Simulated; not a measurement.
## Optical response of a layer of HgBr2 (model structure)

A sheet has no bulk dielectric constant, so the results for HgBr2 (model structure) are given per area. The structure is a model built here, which may or may not match a known phase.

Main program and level: unnamed code; DFT, PBE, plane-wave PAW, default files, scalar-relativistic, independent-particle optical response without local fields.

## Step 1: Starting point

The cell holds 3 atoms: 1 Hg and 2 Br. Its edges and angles: a = 3.839 Å, b = 3.839 Å, c = 29.848 Å, α = 90.0°, β = 90.0°, γ = 60.0°. All Cd replaced by Hg in a single layer of CdBr2. Vacuum lies along c. The height across the vacuum is the one that the program set for its solve, not the one typed.

## Step 2: Relaxation

Spectra hang on bond lengths, so the cell is first brought to its minimum.

This step: DFT, PBE, plane-wave PAW, default files, scalar-relativistic, relaxation.

File input.yaml:

```yaml
crystal:
  lattice:
    - [3.83890625, 0.0, 0.0]
    - [1.91945313, 3.32459033, 0.0]
    - [0.0, 0.0, 19.11166667]
  atoms:
    - { symbol: Hg, position: [0.66666667, 0.66666667, 0.5] }
    - { symbol: Br, position: [0.0, 0.0, 0.57911793] }
    - { symbol: Br, position: [0.33333333, 0.33333333, 0.42088207] }
  periodic: [true, true, false]
kpoints:
  mp_grid: { grid: [8, 8, 1] }
scf:
  occupations: { method: fermi_dirac, width: 0.05 }
hamiltonian:
  xc: pbe
  pseudopotentials: { kind: paw }
output:
  forces: true
  stress: true
relax:
  f_tol: 0.02
  max_steps: 50
  cell: {}
```

Launch:

```console
> dft run input.yaml --threads 4 --pin off --max-ram 8192MiB --backend cpu --events-out ev --progress --plain --runs-dir out
```

Numbers of over 12 decimals in the logs are rounded to 6 here.

The program printed:

```text
Warning: crystal.periodic: the lattice vector that does not repeat stood 0.000° off the slab's normal, 19.112 Å along it as the deck builds it. The run solves the slab on a vector along the normal, 29.848 Å long, with every atom where it was (on the deck's vector they left 16.09 Å outside them, and the widest stretch free of ions among them is 1.51 Å). A fractional position that the run reports is one of the run's ce [...]
crystal.periodic: the lattice vector that does not repeat stood 0.000° off the slab's normal, 19.112 Å along it as the deck builds it. The run solves the slab on a vector along the normal, 29.848 Å long, with every atom where it was (on the deck's vector they left 16.09 Å outside them, and the widest stretch free of ions among them is 1.51 Å). A fractional position that the run reports is one of the run's cell, which [...]
Engine: dft, x86_64-unknown-linux-gnu
Pseudopotentials: kind: paw
Pseudopotential: Hg, paw, valence charge 20, recommended cutoff 420 eV (normal), Hg.paw
Pseudopotential: Br, paw, valence charge 7, recommended cutoff 420 eV (normal), Br.paw
Functional definition: PBE
  parameter kappa = 0.804
  parameter beta = 0.066725
  exchange = pbe_x(kappa = kappa, mu = beta*pi^2/3)
  correlation = pbe_c(beta = beta)
Crystal: 3 atoms, lattice volume = 380.948 Å³
Basis set: ecut = 420 eV, 7395 PW (Γ), exchange–correlation on 54×54×400 points (8 copies of the dense FFT grid, shifted against one another)
Bands: 21, of which v1, the nominal top of the filled ones, is band 17 counted from 1 (16 counted from 0)
Symmetry: 12 space group operations
Space group: P-3m1 (ITA 164), of the structure as read, at distance tolerance 7.2e-5 Å
k-points: 10 of 64
Non-local potential: Hg, projectors of the file, l = 0: 3, l = 1: 2, l = 2: 2, l = 3: 1
Non-local potential: Br, projectors of the file, l = 0: 2, l = 1: 2, l = 2: 2
PAW form: soft (Blöchl's): semilocal exchange-correlation on the pseudo side does not see the compensation charge
PAW one-centre angular grid: Hg, 590 points (default); XC on 64 Gauss nodes
PAW one-centre angular grid: Br, 110 points (default); XC on 64 Gauss nodes
Initial density: superposition of atomic densities (neutral atoms: chi_scale 0, normalization atom), corrected by the library's trained network
Initial wavefunctions: pseudopotential atomic-orbital guess
Functional: x = pbe(κ = 0.804, μ = 0.219515), c = pbe(β = 0.066725)
SCF iter   1: F=—  HF=-19380.596833 eV  |F-HF|=—  |Δ(HF+E_count)|=         —  Δρ=6.36e-4  dr2=1.47e-3  ethr=1.77e-3  ⟨swp⟩=17.5  Hψ=1965  notcnv=0
preconditioner: auto → none  [insulator: Δε(μ)=2.498 eV  Ē_g=11.407 eV  σ=0.050 eV  W_gap=1.00  n_scr=16 (ndim 8)  ℏωp=9.7 eV  f_vac=0.772  D(μ)=0.00/eV (n_scr^D=0)  ε∞_Penn≈1.7]
SCF iter   2: F=—  HF=-19380.599998 eV  |F-HF|=—  |Δ(HF+E_count)|=   3.16e-3  Δρ=3.42e-4  dr2=7.26e-4  ethr=4.33e-6  ⟨swp⟩=4.3  Hψ=796  notcnv=0
SCF iter   3: F=—  HF=-19380.599931 eV  |F-HF|=—  |Δ(HF+E_count)|=   6.67e-5  Δρ=1.86e-4  dr2=5.77e-5  ethr=2.13e-6  ⟨swp⟩=2.4  Hψ=308  notcnv=0
SCF iter   4: F=—  HF=-19380.600019 eV  |F-HF|=—  |Δ(HF+E_count)|=   8.79e-5  Δρ=4.42e-5  dr2=4.67e-6  ethr=1.70e-7  ⟨swp⟩=3.2  Hψ=468  notcnv=0
SCF iter   5: F=—  HF=-19380.600028 eV  |F-HF|=—  |Δ(HF+E_count)|=   8.56e-6  Δρ=1.41e-5  dr2=4.14e-7  ethr=1.37e-8  ⟨swp⟩=2.7  Hψ=412  notcnv=0
SCF iter   6: F=-19380.600030 eV  HF=-19380.600029 eV  |F-HF|=6.87e-8  |Δ(HF+E_count)|=   1.67e-6  Δρ=4.09e-6  dr2=5.71e-8  ethr=2.94e-10  ⟨swp⟩=7.8  Hψ=1134  notcnv=0
SCF 1 converged in 6 iterations: F = -19380.600030 eV  dr2 = 5.71e-8
  greatest PAW one-centre occupation: 1.000 electrons in one spin orbital (limit 2), on the Hg atom at site 0 (counted from 0), in its partial waves of l = 0
relax step   1: F+E_penalty+E_count = -19380.60002953 eV  Δ(F+E_penalty+E_count) = +0.000e0 eV  max|allowed force component| = 1.554e0 eV/Å  Δτ_max = 0.0000 Å  P = +7.495 N/m  Ω = 380.948 Å³  fix = [c, alpha, beta]  reactions: c +0.000 N/m  (6 SCF iters, dr2 threshold 1.00e-7 eV, accepted)
Crystal: 3 atoms, lattice volume = 392.170 Å³
Basis set: ecut = 420 eV, 7803 PW (Γ), exchange–correlation on 54×54×400 points (8 copies of the dense FFT grid, shifted against one another)
Initial density: handed on by an earlier stage of this run
Initial wavefunctions: those handed on with the density
iter 1 solved again at ethr=6.06e-5 eV; its pass at ethr=3.10e-3 eV (dr2=2.06e-2 eV) is discarded
SCF iter   1: F=—  HF=-19380.999365 eV  |F-HF|=—  |Δ(HF+E_count)|=         —  Δρ=2.01e-3  dr2=2.04e-2  ethr=6.06e-5  ⟨swp⟩=3.1  Hψ=1779  notcnv=0
preconditioner: auto → none  [insulator: Δε(μ)=2.147 eV  Ē_g=10.823 eV  σ=0.050 eV  W_gap=1.00  n_scr=16 (ndim 8)  ℏωp=9.6 eV  f_vac=0.761  D(μ)=0.00/eV (n_scr^D=0)  ε∞_Penn≈1.8]
SCF iter   2: F=—  HF=-19380.995132 eV  |F-HF|=—  |Δ(HF+E_count)|=   4.23e-3  Δρ=9.28e-4  dr2=4.83e-3  ethr=5.99e-5  ⟨swp⟩=2.3  Hψ=318  notcnv=0
SCF iter   3: F=—  HF=-19380.994894 eV  |F-HF|=—  |Δ(HF+E_count)|=   2.38e-4  Δρ=5.25e-4  dr2=2.01e-3  ethr=1.42e-5  ⟨swp⟩=2.4  Hψ=376  notcnv=0
SCF iter   4: F=—  HF=-19380.994579 eV  |F-HF|=—  |Δ(HF+E_count)|=   3.15e-4  Δρ=1.58e-4  dr2=6.16e-5  ethr=5.91e-6  ⟨swp⟩=3.0  Hψ=345  notcnv=0
SCF iter   5: F=—  HF=-19380.994582 eV  |F-HF|=—  |Δ(HF+E_count)|=   3.69e-6  Δρ=4.78e-5  dr2=4.86e-6  ethr=1.81e-7  ⟨swp⟩=3.6  Hψ=450  notcnv=0
SCF iter   6: F=-19380.994586 eV  HF=-19380.994586 eV  |F-HF|=8.23e-8  |Δ(HF+E_count)|=   3.56e-6  Δρ=6.06e-6  dr2=7.60e-8  ethr=8.82e-10  ⟨swp⟩=5.7  Hψ=1247  notcnv=0
SCF 2 converged in 6 iterations: F = -19380.994586 eV  dr2 = 7.60e-8
relax step   2: F+E_penalty+E_count = -19380.99458613 eV  Δ(F+E_penalty+E_count) = -3.946e-1 eV  max|allowed force component| = 2.911e-2 eV/Å  Δτ_max = 0.1950 Å  P = +2.304 N/m  Ω = 392.170 Å³  energy of the carried Pulay correction = -4.086e-4 eV  fix = [c, alpha, beta]  reactions: c +0.000 N/m  (6 SCF iters, dr2 threshold 3.00e-7 eV, accepted)
Crystal: 3 atoms, lattice volume = 413.865 Å³
Basis set: ecut = 420 eV, 8163 PW (Γ), exchange–correlation on 54×54×400 points (8 copies of the dense FFT grid, shifted against one another)
iter 1 solved again at ethr=1.78e-5 eV; its pass at ethr=3.10e-3 eV (dr2=6.06e-3 eV) is discarded
SCF iter   1: F=—  HF=-19381.071241 eV  |F-HF|=—  |Δ(HF+E_count)|=         —  Δρ=1.05e-3  dr2=6.89e-3  ethr=1.78e-5  ⟨swp⟩=4.5  Hψ=1764  notcnv=0
preconditioner: auto → none  [insulator: Δε(μ)=2.076 eV  Ē_g=10.783 eV  σ=0.050 eV  W_gap=1.00  n_scr=16 (ndim 8)  ℏωp=9.3 eV  f_vac=0.767  D(μ)=0.00/eV (n_scr^D=0)  ε∞_Penn≈1.7]
SCF iter   2: F=—  HF=-19381.069937 eV  |F-HF|=—  |Δ(HF+E_count)|=   1.30e-3  Δρ=4.94e-4  dr2=1.98e-3  ethr=1.78e-5  ⟨swp⟩=2.4  Hψ=314  notcnv=0
SCF iter   3: F=—  HF=-19381.069529 eV  |F-HF|=—  |Δ(HF+E_count)|=   4.08e-4  Δρ=2.69e-4  dr2=3.24e-4  ethr=5.83e-6  ⟨swp⟩=2.5  Hψ=313  notcnv=0
SCF iter   4: F=—  HF=-19381.069497 eV  |F-HF|=—  |Δ(HF+E_count)|=   3.19e-5  Δρ=1.18e-4  dr2=5.20e-5  ethr=9.52e-7  ⟨swp⟩=2.2  Hψ=333  notcnv=0
SCF iter   5: F=—  HF=-19381.069483 eV  |F-HF|=—  |Δ(HF+E_count)|=   1.42e-5  Δρ=3.23e-5  dr2=5.34e-6  ethr=1.53e-7  ⟨swp⟩=2.8  Hψ=414  notcnv=0
SCF iter   6: F=-19381.069482 eV  HF=-19381.069482 eV  |F-HF|=1.23e-7  |Δ(HF+E_count)|=   7.40e-7  Δρ=5.88e-6  dr2=2.13e-7  ethr=8.82e-10  ⟨swp⟩=5.7  Hψ=1246  notcnv=0
SCF 3 converged in 6 iterations: F = -19381.069482 eV  dr2 = 2.13e-7
relax step   3: F+E_penalty+E_count = -19381.06948198 eV  Δ(F+E_penalty+E_count) = -7.490e-2 eV  max|allowed force component| = 5.854e-3 eV/Å  Δτ_max = 0.0530 Å  P = +1.151 N/m  Ω = 413.865 Å³  energy of the carried Pulay correction = -1.166e-3 eV  fix = [c, alpha, beta]  reactions: c +0.000 N/m  (6 SCF iters, dr2 threshold 3.00e-7 eV, accepted)
[...]
relax step   4: F+E_penalty+E_count = -19381.10018449 eV  Δ(F+E_penalty+E_count) = -3.070e-2 eV  max|allowed force component| = 3.344e-3 eV/Å  Δτ_max = 0.0611 Å  P = +0.132 N/m  Ω = 438.379 Å³  energy of the carried Pulay correction = -1.973e-3 eV  fix = [c, alpha, beta]  reactions: c +0.000 N/m  (6 SCF iters, dr2 threshold 3.00e-7 eV, accepted)
[...]
relax step   5: F+E_penalty+E_count = -19381.10051642 eV  Δ(F+E_penalty+E_count) = -3.319e-4 eV  max|allowed force component| = 1.533e-3 eV/Å  Δτ_max = 0.0073 Å  P = +0.010 N/m  Ω = 441.532 Å³  energy of the carried Pulay correction = -2.074e-3 eV  fix = [c, alpha, beta]  reactions: c +0.000 N/m  (5 SCF iters, dr2 threshold 2.57e-8 eV, accepted)
Basis set: ecut = 420 eV, 8547 PW (Γ), exchange–correlation on 60×60×400 points (8 copies of the dense FFT grid, shifted against one another)
Initial wavefunctions: pseudopotential atomic-orbital guess (no wavefunctions were taken with the density)
iter 1 solved again at ethr=1.39e-6 eV; its pass at ethr=3.10e-3 eV (dr2=4.74e-4 eV) is discarded
SCF iter   1: F=—  HF=-19381.096878 eV  |F-HF|=—  |Δ(HF+E_count)|=         —  Δρ=1.78e-4  dr2=5.29e-6  ethr=1.39e-6  ⟨swp⟩=5.2  Hψ=2629  notcnv=0
preconditioner: auto → Resta (q_TF=auto, 1.780 Å⁻¹)  ε∞=1.7  [insulator: Δε(μ)=2.044 eV  Ē_g=10.684 eV  σ=0.050 eV  W_gap=1.00  n_scr=34 (ndim 8)  ℏωp=9.0 eV  f_vac=0.772  D(μ)=0.00/eV (n_scr^D=0)  ε∞_Penn≈1.7  vacuum switching on, ρ_ref=8.3e-3 e/Å³]
SCF iter   2: F=—  HF=-19381.100461 eV  |F-HF|=—  |Δ(HF+E_count)|=   3.58e-3  Δρ=8.92e-5  dr2=1.29e-6  ethr=1.56e-8  ⟨swp⟩=3.3  Hψ=479  notcnv=0
SCF iter   3: F=—  HF=-19381.102027 eV  |F-HF|=—  |Δ(HF+E_count)|=   1.57e-3  Δρ=8.27e-6  dr2=2.47e-7  ethr=3.79e-9  ⟨swp⟩=2.9  Hψ=424  notcnv=0
SCF iter   4: F=—  HF=-19381.102051 eV  |F-HF|=—  |Δ(HF+E_count)|=   2.42e-5  Δρ=1.88e-6  dr2=2.95e-9  ethr=7.26e-10  ⟨swp⟩=3.2  Hψ=425  notcnv=0
SCF iter   5: F=—  HF=-19381.102054 eV  |F-HF|=—  |Δ(HF+E_count)|=   3.09e-6  Δρ=3.74e-7  dr2=3.02e-10  ethr=8.67e-12  ⟨swp⟩=3.3  Hψ=505  notcnv=0
SCF iter   6: F=-19381.102054 eV  HF=-19381.102054 eV  |F-HF|=3.15e-9  |Δ(HF+E_count)|=   1.88e-7  Δρ=5.18e-8  dr2=1.43e-11  ethr=1.00e-12  ⟨swp⟩=8.1  Hψ=1546  notcnv=0
SCF 6 converged in 6 iterations: F = -19381.102054 eV  dr2 = 1.43e-11
relax step   6: F+E_penalty+E_count = -19381.10205424 eV  Δ(F+E_penalty+E_count) = -1.538e-3 eV  max|allowed force component| = 1.338e-3 eV/Å  Δτ_max = 0.0000 Å  P = +0.019 N/m  Ω = 441.532 Å³  fix = [c, alpha, beta]  reactions: c +0.000 N/m  stress off target by 1.92e-2 N/m on what of the cell is left free  SCF on the basis re-selected at this cell (its energy is not comparable with the rows above)  (6 SCF iters)
basis re-selected at this cell: Δ(F+E_penalty+E_count) = -1.538e-3 eV, ΔP = +0.009 N/m vs the last step (what re-selecting the basis moved, of the pressure what is left beyond the Pulay correction that the steps carried, after the strain that the cell walked since its last selection, with what the two solves' SCF thresholds leave and, on support functions, any second-order correction that the steps lacked; it is no measure of the basis error at this ecutwfc). The dense FFT grid was sized anew with the basis: this SCF ran on 30×30×200 points, the steps before it on 27×27×200, so part of this shift can come from that change (see relax.cell in the input reference). [rest of the remark cut]
SCF converged after 6 iterations
Free energy (F): -19381.102054 eV
Harris-Foulkes:  -19381.102054 eV  (|F-HF|=3.15e-9)
Internal energy: -19381.102054 eV  (E = F + TS)
E sigma→0 (E₀):  -19381.102054 eV
Fermi energy:    -5.940182 eV
--- Per-component energies (eV) ---
  E_band       = -956.824629
  E_kinetic    = 866.334823
  E_local      = -47241.025484  (includes V_loc(G=0)·N_el)
  E_nonlocal   = 215.341344
  E_hartree    = 23065.908410
  E_xc         = -746.026481
  E_vxc        = -465.035809  (∫ρ·V_xc dr)
  E_paw        = -14438.325156  (= ΣΔE_a)
  E_vpaw       = -464.257698  (= ΣTr[D̂ρ^β])
  E_aug_tail   = 0.000964  (compensation charges beyond the density's cutoff)
  E_ewald      = 18896.689526
  E_smearing   = -0.000000  (= −TS)
  E_closure    = -0.000000  (closes the sum)
  Σ components = -19381.102054   (vs F -19381.102054, Δ=0.00e0)
--- Forces (eV/Å), atoms counted from 1 ---
  atom   1  Hg    -0.00000000     0.00000000     0.00000000
  atom   2  Br    -0.00000000     0.00000000     0.00133800
  atom   3  Br    -0.00000000    -0.00000000    -0.00133800
  max |Σ_I F_I| component: 2.78e-17 eV/Å
--- 2D stress c σ (N/m, compression-positive) ---
        0.019152      -0.000000      -0.000000
       -0.000000       0.019152      -0.000000
       -0.000000      -0.000000       0.000000
  P = ½ c Tr σ = 0.0192 N/m
--- Relaxed structure (5 steps of the walk, 5 accepted, 1 SCFs on fresh bases) ---
  F+E_penalty+E_count = -19381.10205424 eV   max|allowed force component| = 1.338e-3 eV/Å   (the final SCF, on the basis selected at the relaxed cell)
  cell:  # Å, volume = 441.5316 Å³
    - [4.132908, -3.1078325601341565e-9, 0]
    - [2.066454, 3.579203, 0]
    - [0, 0, 29.848302]
  atoms:
    - { symbol: Hg, position: [0.666667, 0.666667, 0.320147] }
    - { symbol: Br, position: [8.189560909234565e-19, -4.0947804492839873e-19, 0.373270] }
    - { symbol: Br, position: [0.333333, 0.333333, 0.267023] }
```

Elapsed: 8.5 s, on 4 threads of Intel Xeon Platinum 8259CL at 2.50GHz (Skylake/Cascade Lake), shared host; peak memory 0.76 GiB.

With the open boundary the program solves in a cell lengthened to 29.8 Å along the normal; volumes below are of that cell.

Step by step:

```tsv
step	energy less that of the first step (eV)	largest force component (eV/Å)	volume (Å³)
1	0.0000	1.5540	380.95
2	-0.3946	0.0291	392.17
3	-0.4695	0.0059	413.86
4	-0.5002	0.0033	438.38
5	-0.5005	0.0015	441.53
6*	-0.5020	0.0013	441.53
```

Relaxation steps marked * repeat the geometry before them on a plane-wave basis chosen anew for their cell, so energy and pressure can jump there.

The run keeps the 12 symmetry operations that it works with, so distortions that break them were not tested.

```tsv
cell as run	before	after	change
a (Å)	3.839	4.133	+7.7 %
b (Å)	3.839	4.133	+7.7 %
```

The atoms that moved most (Å, along periodic axes as changes of fractional coordinates times the final cell, across vacuum about the mean position):

```tsv
atom	dx	dy	dz	length
Br3	0.000	0.000	-0.074	0.074
Br2	0.000	0.000	0.074	0.074
```

The relaxed structure:

```cif
data_structure
_symmetry_space_group_name_H-M 'P 1'
_symmetry_Int_Tables_number 1
_cell_length_a 4.1329
_cell_length_b 4.1329
_cell_length_c 29.8483
_cell_angle_alpha 90.000
_cell_angle_beta 90.000
_cell_angle_gamma 60.000
_cell_volume 441.53
loop_
_atom_site_label
_atom_site_type_symbol
_atom_site_fract_x
_atom_site_fract_y
_atom_site_fract_z
_atom_site_occupancy
Hg1 Hg 0.66667 0.66667 0.32015 1
Br2 Br 0.00000 0.00000 0.37327 1
Br3 Br 0.33333 0.33333 0.26702 1
```

The relaxation ends with a largest force component of 0.0013 eV/Å.

[end of part 1 of 2]

[Logs are printed without paths, hosts, clocks, repeated set-up lines and the standing remarks that a program may print on its own settings, such as how far it seeks lower states.]

[Hosts, paths, dates, database ids (printed as entryN), source tags and the programs' standing remarks are cut or masked in the printed files.]
